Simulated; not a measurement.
# Si3N4 (P6_3/m): P_N, q = −1

Wanted: the geometry of P_N at charge −1 in Si3N4 (P6_3/m), and the states that it brings. We take a cell of 126 host atoms with 1 N taken out and 1 P put in.

Main program and level: unnamed code; plane-wave PAW DFT, PBEsol; relaxation and single points of a defect supercell at fixed charge in a uniform background.

**1. Starting point**

The cell holds 126 atoms: 54 Si, 71 N and 1 P. Its edges and angles: a = 13.206 Å, b = 13.206 Å, c = 8.731 Å, α = 90.0°, β = 90.0°, γ = 120.0°. It derives from Si3N4 (space group P6_3/m). Nearest the centre at fractional (0.576, 0.453, 0.583): P83 at 0.00 Å, Si101 at 1.74 Å, Si59 at 1.74 Å, Si56 at 1.74 Å, N62 at 2.78 Å, N123 at 2.82 Å, N81 at 2.82 Å, N116 at 2.82 Å. The cell carries charge −1.

The host's dielectric constants go in as inputs: (4.29, 4.29, 4.37) for the electrons alone, (8.29, 8.29, 8.25) with the ions, from a response run on this crystal (DFPT, PBEsol) at that run's own cell.

The cell's shortest repeat is 8.7 Å.

The run is spin-polarised, with the moment locked to 1 μB.

**2. Relaxation, PBEsol**

Random displacements of about 0.05 Å break the site symmetry at the start, so that the relaxation can reach a distorted minimum if there is one. Forces are taken at one point at (¼, ¼, ¼). The cell holds 1 electron more than the neutral one, with a uniform background that keeps it neutral on the whole. The electron count is odd, so at least one spin is unpaired; this run locks the moment at 1 μB.

Input file qm1_M1.relax/input.yaml:

```yaml
crystal:
  lattice:
    - [11.43668588, 6.60297367, 0.0]
    - [-11.43668588, 6.60297367, 0.0]
    - [0.0, 0.0, 2.91025578]
  atoms:
    - { symbol: Si, position: [0.01950046, 0.80655545, 0.75] }
    - { symbol: Si, position: [0.3528338, 0.47322211, 0.75] }
    - { symbol: Si, position: [0.68616713, 0.13988878, 0.75] }
    - { symbol: Si, position: [0.21294502, 0.01950046, 0.25] }
    - { symbol: Si, position: [0.54627835, 0.68616713, 0.25] }
    - { symbol: Si, position: [0.87961168, 0.3528338, 0.25] }
    - { symbol: Si, position: [0.13988878, 0.45372165, 0.25] }
    - { symbol: Si, position: [0.47322211, 0.12038832, 0.25] }
    - { symbol: Si, position: [0.80655545, 0.78705498, 0.25] }
    - { symbol: Si, position: [0.19344455, 0.21294502, 0.75] }
    - { symbol: Si, position: [0.52677789, 0.87961168, 0.75] }
    - { symbol: Si, position: [0.86011122, 0.54627835, 0.75] }
    - { symbol: Si, position: [0.12038832, 0.6471662, 0.75] }
    - { symbol: Si, position: [0.45372165, 0.31383287, 0.75] }
    - { symbol: Si, position: [0.78705498, 0.98049954, 0.75] }
    - { symbol: Si, position: [0.31383287, 0.86011122, 0.25] }
    - { symbol: Si, position: [0.6471662, 0.52677789, 0.25] }
    - { symbol: Si, position: [0.98049954, 0.19344455, 0.25] }
    - { symbol: "N", position: [0.0, 0.66666667, 0.75] }
    - { symbol: "N", position: [0.33333333, 0.33333333, 0.75] }
    - { symbol: "N", position: [0.66666667, 0.0, 0.75] }
    - { symbol: "N", position: [0.0, 0.33333333, 0.25] }
    - { symbol: "N", position: [0.33333333, 0.0, 0.25] }
    - { symbol: "N", position: [0.66666667, 0.66666667, 0.25] }
    - { symbol: "N", position: [0.21345843, 0.45653274, 0.75] }
    - { symbol: "N", position: [0.54679176, 0.12319941, 0.75] }
    - { symbol: "N", position: [0.8801251, 0.78986608, 0.75] }
    - { symbol: "N", position: [0.09025902, 0.8801251, 0.25] }
    - { symbol: "N", position: [0.42359235, 0.54679176, 0.25] }
    - { symbol: "N", position: [0.75692569, 0.21345843, 0.25] }
    - { symbol: "N", position: [0.12319941, 0.57640765, 0.25] }
    - { symbol: "N", position: [0.45653274, 0.24307431, 0.25] }
    - { symbol: "N", position: [0.78986608, 0.90974098, 0.25] }
    - { symbol: "N", position: [0.21013392, 0.09025902, 0.75] }
    - { symbol: "N", position: [0.54346726, 0.75692569, 0.75] }
    - { symbol: "N", position: [0.87680059, 0.42359235, 0.75] }
    - { symbol: "N", position: [0.1198749, 0.21013392, 0.25] }
    - { symbol: "N", position: [0.45320824, 0.87680059, 0.25] }
    - { symbol: "N", position: [0.78654157, 0.54346726, 0.25] }
    - { symbol: "N", position: [0.24307431, 0.78654157, 0.75] }
    - { symbol: "N", position: [0.57640765, 0.45320824, 0.75] }
    - { symbol: "N", position: [0.90974098, 0.1198749, 0.75] }
  supercell: [1, 1, 3]
  defects: [{ substitution: { at: 82, symbol: P } }]
total_charge: -1
basis:
  ecutwfc: 420
  xc_grid: 2
hamiltonian:
  xc: pbesol
  pseudopotentials: { kind: paw, paw: { folder: soft_1 }, xc_functional: pbe }
kpoints:
  mp_grid: { grid: [1, 1, 1], shift: [0.25, 0.25, 0.25] }
magnetization:
  spin_polarized: true
  initial_magnetization: 1
  spin_locking: { lock_magnetization: hard }
scf:
  occupations: { method: fixed }
  max_iter: 80
output:
  forces: true
  charged_corrections: { epsilon: [4.29, 4.29, 4.37], static_epsilon: [8.29, 8.29, 8.25] }
relax:
  f_tol: 0.02
  max_steps: 80
  random_displacement: { amplitude: 0.05, seed: 8294 }
checkpoint:
  write: "../qm1_M1.relax.run"
  compress: false
  write_wavefunctions: true
  write_every: 100000
```

Run with:

```console
$ dft run input.yaml --threads 4 --pin off --max-ram 15073MiB --backend cpu --events-out ev --progress --plain --runs-dir out
```

Numbers of over 12 decimals in the logs are rounded to 6 here.

What it wrote:

```text
[... repeated set-up lines and file paths are left out, and long positions are rounded to six places ...]
Engine: dft, aarch64-unknown-linux-gnu
Pseudopotentials: kind: paw
Pseudopotential: Si, paw, valence charge 4, recommended cutoff 420 eV (normal), soft_1/Si.paw
Pseudopotential: N, paw, valence charge 5, recommended cutoff 420 eV (normal), soft_1/N.paw
Pseudopotential: P, paw, valence charge 5, recommended cutoff 420 eV (normal), soft_1/P.paw
Functional definition: PBEsol
  exchange = pbesol_x
  correlation = pbesol_c
Crystal: 126 atoms, lattice volume = 1318.628 Å³
Basis set: ecut = 420 eV, 25805 PW (Γ), exchange–correlation on 180×180×120 points (8 copies of the dense FFT grid, shifted against one another)
Bands: 415, of which v1, the nominal top of the filled ones, is band 289 counted from 1 (288 counted from 0)
Symmetry: 1 space group operations
k-points: 1
Non-local potential: Si, projectors of the file, l = 0: 2, l = 1: 2, l = 2: 1
Non-local potential: N, projectors of the file, l = 0: 2, l = 1: 2, l = 2: 1
Non-local potential: P, projectors of the file, l = 0: 2, l = 1: 2, l = 2: 1
PAW form: soft (Blöchl's): semilocal exchange-correlation on the pseudo side does not see the compensation charge
PAW frozen core: Si, regenerated for the run's functional, and the local potential with it (the file was generated under x = pbe(κ = 0.804, μ = 0.219515), c = pbe(β = 0.066725))
PAW frozen core: N, regenerated for the run's functional, and the local potential with it (the file was generated under x = pbe(κ = 0.804, μ = 0.219515), c = pbe(β = 0.066725))
PAW frozen core: P, regenerated for the run's functional, and the local potential with it (the file was generated under x = pbe(κ = 0.804, μ = 0.219515), c = pbe(β = 0.066725))
PAW one-centre angular grid: Si, 110 points (default); XC on 64 Gauss nodes
PAW one-centre angular grid: N, 110 points (default); XC on 64 Gauss nodes
PAW one-centre angular grid: P, 110 points (default); XC on 64 Gauss nodes
Initial density: superposition of atomic densities (chi_scale 0.1, normalization cell, long waves kept (reshape's long-wave potential 0.19 eV rms))
Starting moments: Σ|m| = 1 μB on 126 of 126 sites
Initial wavefunctions: pseudopotential atomic-orbital guess
Functional: x = pbesol(κ = 0.804, μ = 0.123457), c = pbesol(β = 0.046)
SCF iter   1: F=—  HF=-61393.240013 eV  |F-HF|=—  |Δ(HF+E_count)|=         —  Δρ=7.28e-2 (↑7.27e-2 ↓7.28e-2)  dr2=2.98e2  dr2_m=1.14e-1  M=1.000 μB ∫|m|=1.028 μB  β_m=0.30  ethr=3.10e-3  ⟨swp⟩=7.0  Hψ=3170  notcnv=0  defer=246
preconditioner: auto → Resta (q_TF=auto, 2.377 Å⁻¹)  ε∞=3.6  [insulator: Δε(μ)=0.550 eV  Ē_g=15.298 eV  n_scr=282 (ndim 8)  ℏωp=24.6 eV  f_vac=0.009  ε∞_Penn≈3.6]
spin=Collinear: Resta preconditioning applied to the charge; magnetization (m = ρ↑ − ρ↓) channel mixes plain (no charge-response kernel on spin).
SCF iter   2: F=—  HF=-61321.772818 eV  |F-HF|=—  |Δ(HF+E_count)|=    7.15e1  Δρ=3.76e-2 (↑3.76e-2 ↓3.76e-2)  dr2=7.82e1  dr2_m=4.97e-2  M=1.000 μB ∫|m|=1.020 μB  β_m=0.44  ethr=3.10e-3  ⟨swp⟩=4.0  Hψ=1446  notcnv=0  defer=248
SCF iter   3: F=—  HF=-61299.366096 eV  |F-HF|=—  |Δ(HF+E_count)|=    2.24e1  Δρ=1.35e-2 (↑1.35e-2 ↓1.35e-2)  dr2=5.36e0  dr2_m=2.01e-3  M=1.000 μB ∫|m|=1.025 μB  β_m=0.66  ethr=3.10e-3  ⟨swp⟩=5.0  Hψ=2065  notcnv=0  defer=246
SCF iter   4: F=—  HF=-61298.478517 eV  |F-HF|=—  |Δ(HF+E_count)|=   8.88e-1  Δρ=2.43e-3 (↑2.43e-3 ↓2.38e-3)  dr2=2.02e-1  dr2_m=6.13e-4  M=1.000 μB ∫|m|=1.054 μB  β_m=0.75  ethr=9.29e-4  ⟨swp⟩=3.5  Hψ=1173  notcnv=0  defer=248
SCF iter   5: F=—  HF=-61298.500785 eV  |F-HF|=—  |Δ(HF+E_count)|=   2.23e-2  Δρ=6.49e-4 (↑6.49e-4 ↓6.49e-4)  dr2=2.85e-2  dr2_m=7.74e-5  M=1.000 μB ∫|m|=1.063 μB  β_m=0.81  ethr=3.49e-5  ⟨swp⟩=3.5  Hψ=1306  notcnv=0  defer=249
SCF iter   6: F=—  HF=-61298.508876 eV  |F-HF|=—  |Δ(HF+E_count)|=   8.09e-3  Δρ=3.36e-4 (↑3.36e-4 ↓3.29e-4)  dr2=7.58e-3  dr2_m=2.65e-5  M=1.000 μB ∫|m|=1.064 μB  β_m=0.80  ethr=4.94e-6  ⟨swp⟩=4.0  Hψ=1162  notcnv=0  defer=249
SCF iter   7: F=—  HF=-61298.512225 eV  |F-HF|=—  |Δ(HF+E_count)|=   3.35e-3  Δρ=8.29e-5 (↑8.29e-5 ↓8.15e-5)  dr2=5.83e-4  dr2_m=5.77e-7  M=1.000 μB ∫|m|=1.066 μB  β_m=0.90  ethr=1.31e-6  ⟨swp⟩=2.0  Hψ=1177  notcnv=0  defer=249
SCF iter   8: F=—  HF=-61298.512969 eV  |F-HF|=—  |Δ(HF+E_count)|=   7.44e-4  Δρ=5.55e-5 (↑5.55e-5 ↓5.02e-5)  dr2=1.85e-4  dr2_m=2.26e-6  M=1.000 μB ∫|m|=1.066 μB  β_m=0.84  ethr=1.01e-7  ⟨swp⟩=3.0  Hψ=1170  notcnv=0  defer=249
SCF iter   9: F=—  HF=-61298.513036 eV  |F-HF|=—  |Δ(HF+E_count)|=   6.65e-5  Δρ=1.52e-5 (↑1.52e-5 ↓1.42e-5)  dr2=1.62e-5  dr2_m=5.30e-8  M=1.000 μB ∫|m|=1.066 μB  β_m=0.83  ethr=3.21e-8  ⟨swp⟩=2.5  Hψ=1143  notcnv=0  defer=249
SCF iter  10: F=—  HF=-61298.513045 eV  |F-HF|=—  |Δ(HF+E_count)|=   9.18e-6  Δρ=1.10e-5 (↑1.10e-5 ↓7.02e-6)  dr2=9.54e-6  dr2_m=1.85e-7  M=1.000 μB ∫|m|=1.066 μB  β_m=0.70  ethr=1.73e-9  ⟨swp⟩=5.0  Hψ=2186  notcnv=0
SCF iter  11: F=-61298.513044 eV  HF=-61298.513044 eV  |F-HF|=1.67e-7  |Δ(HF+E_count)|=   6.11e-7  Δρ=2.23e-6 (↑2.23e-6 ↓2.17e-6)  dr2=2.20e-7  dr2_m=7.39e-10  M=1.000 μB ∫|m|=1.066 μB  ethr=1.65e-9  ⟨swp⟩=4.0  Hψ=1852  notcnv=0
SCF 1 converged in 11 iterations: F = -61298.513044 eV  dr2 = 2.20e-7
  greatest PAW one-centre occupation: 0.839 electrons in one spin orbital (limit 2), on the P atom at site 82 (counted from 0), in its partial waves of l = 0
relax step   1: F+E_penalty+E_count = -61298.51304445 eV  Δ(F+E_penalty+E_count) = +0.000e0 eV  max|allowed force component| = 1.357e1 eV/Å  Δτ_max = 0.0000 Å  (11 SCF iters, dr2 threshold 1.00e-5 eV, accepted)
[... the SCF cycles and remarks between the steps are left out from here to the last step ...]
relax step   2: F+E_penalty+E_count = -61305.32831756 eV  Δ(F+E_penalty+E_count) = -6.815e0 eV  max|allowed force component| = 3.924e0 eV/Å  Δτ_max = 0.1948 Å  (8 SCF iters, dr2 threshold 1.00e-4 eV, accepted)
relax step   3: F+E_penalty+E_count = -61308.19960199 eV  Δ(F+E_penalty+E_count) = -2.871e0 eV  max|allowed force component| = 1.038e0 eV/Å  Δτ_max = 0.1961 Å  (6 SCF iters, dr2 threshold 1.00e-4 eV, accepted)
relax step   4: F+E_penalty+E_count = -61308.52533771 eV  Δ(F+E_penalty+E_count) = -3.257e-1 eV  max|allowed force component| = 1.301e0 eV/Å  Δτ_max = 0.2000 Å  (7 SCF iters, dr2 threshold 7.55e-5 eV, accepted)
relax step   5: F+E_penalty+E_count = -61308.73026930 eV  Δ(F+E_penalty+E_count) = -2.049e-1 eV  max|allowed force component| = 1.063e0 eV/Å  Δτ_max = 0.1946 Å  (5 SCF iters, dr2 threshold 1.00e-4 eV, accepted)
relax step   6: F+E_penalty+E_count = -61308.89461616 eV  Δ(F+E_penalty+E_count) = -1.643e-1 eV  max|allowed force component| = 7.045e-1 eV/Å  Δτ_max = 0.1918 Å  (5 SCF iters, dr2 threshold 1.00e-4 eV, accepted)
relax step   7: F+E_penalty+E_count = -61308.95208701 eV  Δ(F+E_penalty+E_count) = -5.747e-2 eV  max|allowed force component| = 4.011e-1 eV/Å  Δτ_max = 0.0731 Å  (5 SCF iters, dr2 threshold 1.00e-4 eV, accepted)
relax step   8: F+E_penalty+E_count = -61308.42230290 eV  Δ(F+E_penalty+E_count) = +5.298e-1 eV  max|allowed force component| = 1.767e0 eV/Å  Δτ_max = 0.2000 Å  (6 SCF iters, dr2 threshold 5.22e-5 eV, rejected (line search))
relax step   9: F+E_penalty+E_count = -61308.97348650 eV  Δ(F+E_penalty+E_count) = -2.140e-2 eV  max|allowed force component| = 9.836e-2 eV/Å  Δτ_max = 0.0326 Å  (9 SCF iters, accepted)
relax step  10: F+E_penalty+E_count = -61308.97524917 eV  Δ(F+E_penalty+E_count) = -1.763e-3 eV  max|allowed force component| = 3.286e-2 eV/Å  Δτ_max = 0.0114 Å  (5 SCF iters, dr2 threshold 6.05e-7 eV, accepted)
SCF iter   1: F=—  HF=-61308.976213 eV  |F-HF|=—  |Δ(HF+E_count)|=         —  Δρ=1.03e-4 (↑1.03e-4 ↓9.91e-5)  dr2=4.05e-4  dr2_m=4.25e-6  M=1.000 μB ∫|m|=1.042 μB  β_m=0.30  ethr=7.07e-7  ⟨swp⟩=5.0  Hψ=1595  notcnv=0  defer=249
SCF iter   2: F=—  HF=-61308.976145 eV  |F-HF|=—  |Δ(HF+E_count)|=   6.79e-5  Δρ=7.40e-5 (↑7.40e-5 ↓7.12e-5)  dr2=2.01e-4  dr2_m=2.31e-6  M=1.000 μB ∫|m|=1.042 μB  β_m=0.65  ethr=7.02e-8  ⟨swp⟩=1.5  Hψ=847  notcnv=0  defer=249
SCF iter   3: F=—  HF=-61308.976063 eV  |F-HF|=—  |Δ(HF+E_count)|=   8.21e-5  Δρ=1.23e-5 (↑1.23e-5 ↓1.18e-5)  dr2=5.35e-6  dr2_m=4.96e-8  M=1.000 μB ∫|m|=1.042 μB  β_m=0.62  ethr=3.48e-8  ⟨swp⟩=2.0  Hψ=1055  notcnv=0  defer=249
SCF iter   4: F=—  HF=-61308.975595 eV  |F-HF|=—  |Δ(HF+E_count)|=   4.68e-4  Δρ=4.47e-6 (↑4.47e-6 ↓4.28e-6)  dr2=7.14e-7  dr2_m=6.87e-9  M=1.000 μB ∫|m|=1.042 μB  β_m=0.77  ethr=9.28e-10  ⟨swp⟩=2.0  Hψ=1140  notcnv=0  defer=249
SCF iter   5: F=-61308.975595 eV  HF=-61308.975595 eV  |F-HF|=3.71e-8  |Δ(HF+E_count)|=   2.93e-8  Δρ=1.29e-6 (↑1.27e-6 ↓1.29e-6)  dr2=9.30e-8  dr2_m=2.89e-10  M=1.000 μB ∫|m|=1.042 μB  ethr=1.73e-11  ⟨swp⟩=4.5  Hψ=2430  notcnv=0
SCF 11 converged in 5 iterations: F = -61308.975595 eV  dr2 = 9.30e-8
relax step  11: F+E_penalty+E_count = -61308.97559495 eV  Δ(F+E_penalty+E_count) = -3.458e-4 eV  max|allowed force component| = 7.144e-3 eV/Å  Δτ_max = 0.0044 Å  (5 SCF iters, accepted)
NSCF: frozen V_eff on 1 k-points
the band table was solved once a step of the walk had ended and its energy, with any forces and stress, was formed, with the checks that follow a solve (4243 applications of the Hamiltonian). They found nothing against the state; [...]
SCF converged after 5 iterations
Magnetization: 1.0000 μB (289.0000 up, 288.0000 down)
Absolute magnetization: 1.0435 μB (∫|ρ↑−ρ↓|, with the PAW one-centre terms)
Spin contamination: 0.0016 ħ² per cell (⟨S²⟩ above its minimum at these occupations)
Per-site moments (μB) at R_I (Å): [(0.000203555, 0.713232), (9.658702659506927e-5, 0.711764), (7.395431373680305e-5, 0.715193), [... 123 left out ...]
Free energy (F): -61308.975595 eV
Harris-Foulkes:  -61308.975595 eV  (|F-HF|=3.71e-8)
Internal energy: -61308.975595 eV  (E = F + TS)
E sigma→0 (E₀):  -61308.975595 eV
Fermi energy:    11.416106 (↑ 11.416106, ↓ 8.567027) eV
--- Per-component energies (eV) ---
  E_band       = 546.721878
  E_kinetic    = 11931.582675
  E_local      = -18142.517242  (includes V_loc(G=0)·N_el)
  E_nonlocal   = 3680.305669
  E_hartree    = 6404.185424
  E_xc         = -7406.594739
  E_vxc        = -8142.626768  (∫ρ·V_xc dr)
  E_paw        = -36218.041017  (= ΣΔE_a)
  E_vpaw       = -1588.455747  (= ΣTr[D̂ρ^β])
  E_aug_tail   = 0.063798  (compensation charges beyond the density's cutoff)
  E_ewald      = -21561.705552
  E_core_change = 3.745390  (= ΣΔE_core)
  E_smearing   = -0.000000  (= −TS)
  E_closure    = 0.000000  (closes the sum)
  E_deformation_potential = -16.379451  (in the stress; not in F)
  Σ components = -61308.975595   (vs F -61308.975595, Δ=0.00e0)
--- Forces (eV/Å), atoms counted from 1 ---
  atom   1  Si    -0.00010630    -0.00157361    -0.00086040
  atom   2  Si    -0.00042162    -0.00051401     0.00067483
  [... 53 atoms left out ...]
  atom  56  Si     0.00143709     0.00005002     0.00058062
  [... 2 atoms left out ...]
  atom  59  Si    -0.00545182     0.00414008    -0.00279228
  [... 2 atoms left out ...]
  atom  62  N      0.00025958    -0.00063155     0.00026034
  [... 11 atoms left out ...]
  atom  74  N      0.00219099    -0.00092555     0.00235461
  [... 6 atoms left out ...]
  atom  81  N      0.00668529     0.00714361    -0.00122363
  [... 1 atom left out ...]
  atom  83  P      0.00048103    -0.00703278     0.00059796
  [... 17 atoms left out ...]
  atom 101  Si     0.00070466     0.00097731    -0.00484189
  [... 6 atoms left out ...]
  atom 108  N      0.00065942     0.00092783     0.00176220
  [... 7 atoms left out ...]
  atom 116  N      0.00326761    -0.00396517    -0.00289911
  [... 6 atoms left out ...]
  atom 123  N      0.00068559    -0.00031238     0.00405710
  [... 3 atoms left out ...]
  max |Σ_I F_I| component: 1.10e-4 eV/Å
--- Charged-cell corrections in eV (Makov–Payne, q = -1.000 e, ε = [8.290, 8.290, 8.250]) ---
  F (periodic)     = -61308.975595  (uncorrected; the corrections below are reported, never added to it)
  E_corr1          = +0.218289  (monopole, q²α_M/2ε̄L, of the cell on which ε is isotropic)
  F Makov-Payne    = -61308.757305  (F + E_corr1; no measured alignment; for a localised charge, not one spread in a band: unchecked)
  no potential alignment in this run, which stands beside a crystal: run the host's input off dft write-host-input, and read the two finished runs by dft place-levels (neither reads a slab, a wire or a sheet, whose cell leaves a vacuum)
--- Band table (eV) ---
  k-point 0 ↑: bands = ["-9.8371", "-9.6941", "-9.5562", "-9.2003", [... 407 left out ...] "17.1810", "17.2211", "17.2471", "17.2775"]
  k-point 0 ↓: bands = ["-9.8346", "-9.6925", "-9.5462", "-9.1981", [... 407 left out ...] "17.1907", "17.2353", "17.2549", "17.2876"]
--- Relaxed structure (11 steps of the walk, 10 accepted, 0 SCFs on fresh bases) ---
  F+E_penalty+E_count = -61308.97559495 eV   max|allowed force component| = 7.144e-3 eV/Å
  atoms:
    - { symbol: Si, position: [0.020994, 0.808087, 0.249411] }
    - { symbol: Si, position: [0.353236, 0.473325, 0.249617] }
    [... 53 atoms left out ...]
    - { symbol: Si, position: [0.428787, 0.291153, 0.583415] }
    [... 2 atoms left out ...]
    - { symbol: Si, position: [0.656238, 0.532346, 0.401225] }
    [... 2 atoms left out ...]
    - { symbol: N, position: [0.322644, 0.329199, 0.583049] }
    [... 11 atoms left out ...]
    - { symbol: N, position: [0.438933, 0.230417, 0.409451] }
    [... 6 atoms left out ...]
    - { symbol: N, position: [0.800973, 0.561051, 0.410160] }
    [... 1 atom left out ...]
    - { symbol: P, position: [0.604589, 0.421385, 0.594555] }
    [... 17 atoms left out ...]
    - { symbol: Si, position: [0.663969, 0.540623, 0.788798] }
    [... 6 atoms left out ...]
    - { symbol: N, position: [0.668297, 0.672774, 0.749363] }
    [... 7 atoms left out ...]
    - { symbol: N, position: [0.431727, 0.223844, 0.755478] }
    [... 6 atoms left out ...]
    - { symbol: N, position: [0.804623, 0.561007, 0.753247] }
    [... 3 atoms left out ...]
```

The job ended after 9.8 min (4 threads of Arm Neoverse V2, shared host; peak memory 5.5 GiB).

Relaxation path:

```tsv
step	energy less that of the first step (eV)	largest force component (eV/Å)
1	0.0000	13.5705
2	-6.8153	3.9243
3	-9.6866	1.0383
4	-10.0123	1.3009
5	-10.2172	1.0625
6	-10.3816	0.7045
7	-10.4390	0.4011
8	-9.9093	1.7672
9	-10.4604	0.0984
10	-10.4622	0.0329
11	-10.4626	0.0071
```

Relaxation step 8 was tried and not accepted.

The atoms that moved most (Å, from the sites as typed, ahead of the random displacement, the mean shift of all atoms taken out):

```tsv
atom	dx	dy	dz	length
P83	0.689	-0.026	0.099	0.696
Si101	0.036	0.201	0.340	0.396
Si56	-0.023	-0.316	0.002	0.317
N116	-0.061	-0.293	0.049	0.303
N123	0.009	0.233	0.030	0.235
N81	-0.033	0.210	-0.056	0.219
N74	-0.054	-0.202	-0.062	0.218
Si59	0.043	0.095	-0.134	0.169
```

The largest force component ends at 0.0071 eV/Å, within the tolerance of 0.02 eV/Å. The energy fell by 10.46 eV, counted from the randomly displaced start.

Neighbours of P83 at the end:

```tsv
atom	distance (Å)
Si56	2.089
Si59	2.112
Si101	2.176
N123	2.725
N81	2.817
N116	2.835
N74	2.871
N125	2.958
Si54	2.965
```

Among the atoms that came to bonding distance: Si101–Si17 2.45 Å (from 2.91).

(Continued in part 2 of 2.)

[Logs are printed without paths, hosts, clocks, repeated set-up lines and the standing remarks that a program may print on its own settings, such as how far it seeks lower states.]

[Hosts, paths, dates, database ids (printed as entryN), source tags and the programs' standing remarks are cut or masked in the printed files.]

[A defect's name tells the site on which it was built; relaxed atoms can leave that site.]

[For some hosts the program warned that the k-mesh of the response run may be too coarse for force constants and the static dielectric constant; such warnings are not shown here.]
